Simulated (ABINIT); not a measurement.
Two runs on NaFeN (P6_3mc).

```xyz
6
Lattice="2.9792 0.0000 0.0000 -1.4896 2.5801 0.0000 0.0000 0.0000 9.6776" Properties=species:S:1:pos:R:3 pbc="T T T"
Na    1.4896    0.8600    7.3616
Na    0.0000    1.7200    2.5229
Fe    0.0000    0.0000    5.0146
Fe    0.0000    0.0000    0.1758
N     0.0000    1.7200    5.4754
N     1.4896    0.8600    0.6366
```

The cell and positions are those that the Materials Project relaxed with its own functionals (PBE, PBE+U or r2SCAN), kept fixed.

The first (ABINIT, G0W0 on PBE, norm-conserving files, 3×3×1 mesh, 120 bands, screening to 130.6 eV, Godby-Needs plasmon pole) moved the gap on the mesh from 0.59 eV to 1.07 eV.

Question: What gap does the second give (ABINIT, evGW on PBE, norm-conserving files, 3×3×1 mesh, 120 bands, screening to 130.6 eV, Godby-Needs plasmon pole, carried to self-consistency)?

1.12 eV, that is +0.05 eV from the first. Updating W too weakens the screening and widens the gap further.

A denser mesh or path gives a starting gap of 0.31 eV: the GW mesh misses a band edge, so its gaps are not the fundamental one.

The 3×3×1 mesh is coarse for this cell, which bears on the long-range parts of exchange and screening.

Measured cost of this study's runs, whether or not they are used above (ABINIT, PBE, NaFeN, 6 atoms, cutoff 41 Ha), on shared hosts:

| run | k-mesh | bands | screening cutoff | frequencies | hardware | runs | wall time |
| --- | --- | --- | --- | --- | --- | --- | --- |
| SCF | 6×6×2 | – | – | – | 4 MPI ranks of Arm Neoverse V2 | 1 | 38 s |
| states at fixed density | 3×3×1 | 132 | – | – | 3 MPI ranks of Arm Neoverse V2 | 1 | 22 s |
| screening | 3×3×1 | 120 | 4.8 Ha | plasmon pole | 4 MPI ranks of Arm Neoverse V2 | 1 | 14 s |
| G0W0 self-energy | 3×3×1 | 120 | 4.8 Ha | plasmon pole | 4 MPI ranks of Arm Neoverse V2 | 1 | 8.6 s |
| screening, one cycle | 3×3×1 | 120 | 4.8 Ha | plasmon pole | 4 MPI ranks of Arm Neoverse V2 | 4 | 6.7 to 11 s each |
| evGW self-energy, one cycle | 3×3×1 | 120 | 4.8 Ha | plasmon pole | 4 MPI ranks of Arm Neoverse V2 | 2 | 26 s each |

Each time is that of one step. Some steps read the files of earlier runs, which need not all be listed here.

[Paths, hosts, dates, memory and timing lines, banners, echoed tables and standing remarks are left out of the program output.]

[Logs are printed without paths, hosts, clocks, repeated set-up lines and the standing remarks that a program may print on its own settings, such as how far it seeks lower states.]

[Runs of the session that timed out or met a known fault of the program may be left out.]

[Hosts, paths, dates, database ids (printed as entryN), source tags and the programs' standing remarks are cut or masked in the printed files.]

[G0W0 gaps are taken among the corrected bands and points alone; a level outside them can change the order at an edge.]

[Where the unnamed code stands beside ABINIT at settings called matched, ABINIT's density can come from a denser mesh and the files from another edition; pairs whose starting gaps differed by over 0.03 eV were left out, so agreement reads better than it is.]
